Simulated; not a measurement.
Records of electronic-structure calculations.

### Sb (Pm-3m, 1 atom in the cell): phonons and vibrational spectra

The structure is cubic, space group Pm-3m (No. 221). Conventional cell: a = 3.060 Å, b = 3.060 Å, c = 3.060 Å, α = 90.00°, β = 90.00°, γ = 90.00°. Nearest to Sb lie 6 Sb at 3.06 Å.

* method: DFT PBEsol, scalar-relativistic, plane waves, norm-conserving pseudopotentials
* program: unnamed code
* settings of one run: cutoff 1088.46 eV, 12×12×12 k-mesh, 4×4×4 q-mesh, Methfessel-Paxton occupations, smearing width 0.15 eV
* cost: 4 runs, 2.9 min in all on 4 threads of Arm Neoverse V2, shared host (the runs of this entry)
* notes: This is not the structure that Sb takes at ambient pressure and room temperature (space group No. 166); it is a model or a phase of other conditions. The program’s warnings: eigensolver not converged and vibrations at or below zero. With no gap, or one that is small against the smearing, the frequencies hang on the k mesh and the smearing, most of all near Kohn anomalies. Spin-orbit coupling is left out, which can matter for the heavy elements here. A phonon run warned that its eigensolver left some bands unconverged in a pass. These are harmonic frequencies at zero temperature: anharmonic shifts, linewidths and thermal expansion are left out.
* space group after relaxation (within 0.01 Å): Pm-3m
* volume per atom: 28.7 Å³
* electronic character: no gap on this mesh
* lowest mode on the q mesh (acoustic modes at Γ apart): -132 cm⁻¹
* highest frequency on the path or at a solved wavevector: 127 cm⁻¹
* imaginary modes on the 4×4×4 q mesh: yes

Modes are clearly imaginary (beyond 10i cm⁻¹) at 1 of the 10 irreducible wavevectors, most at q = (-0.5, -0.5, -0.5) (131.7i cm⁻¹), so this structure is not a minimum of the energy. With no gap, or one that is small against the smearing, the frequencies hang on the k mesh and the smearing, most of all near Kohn anomalies.

[Hosts, paths, dates, database ids (printed as entryN), source tags and the programs' standing remarks are cut or masked in the printed files.]
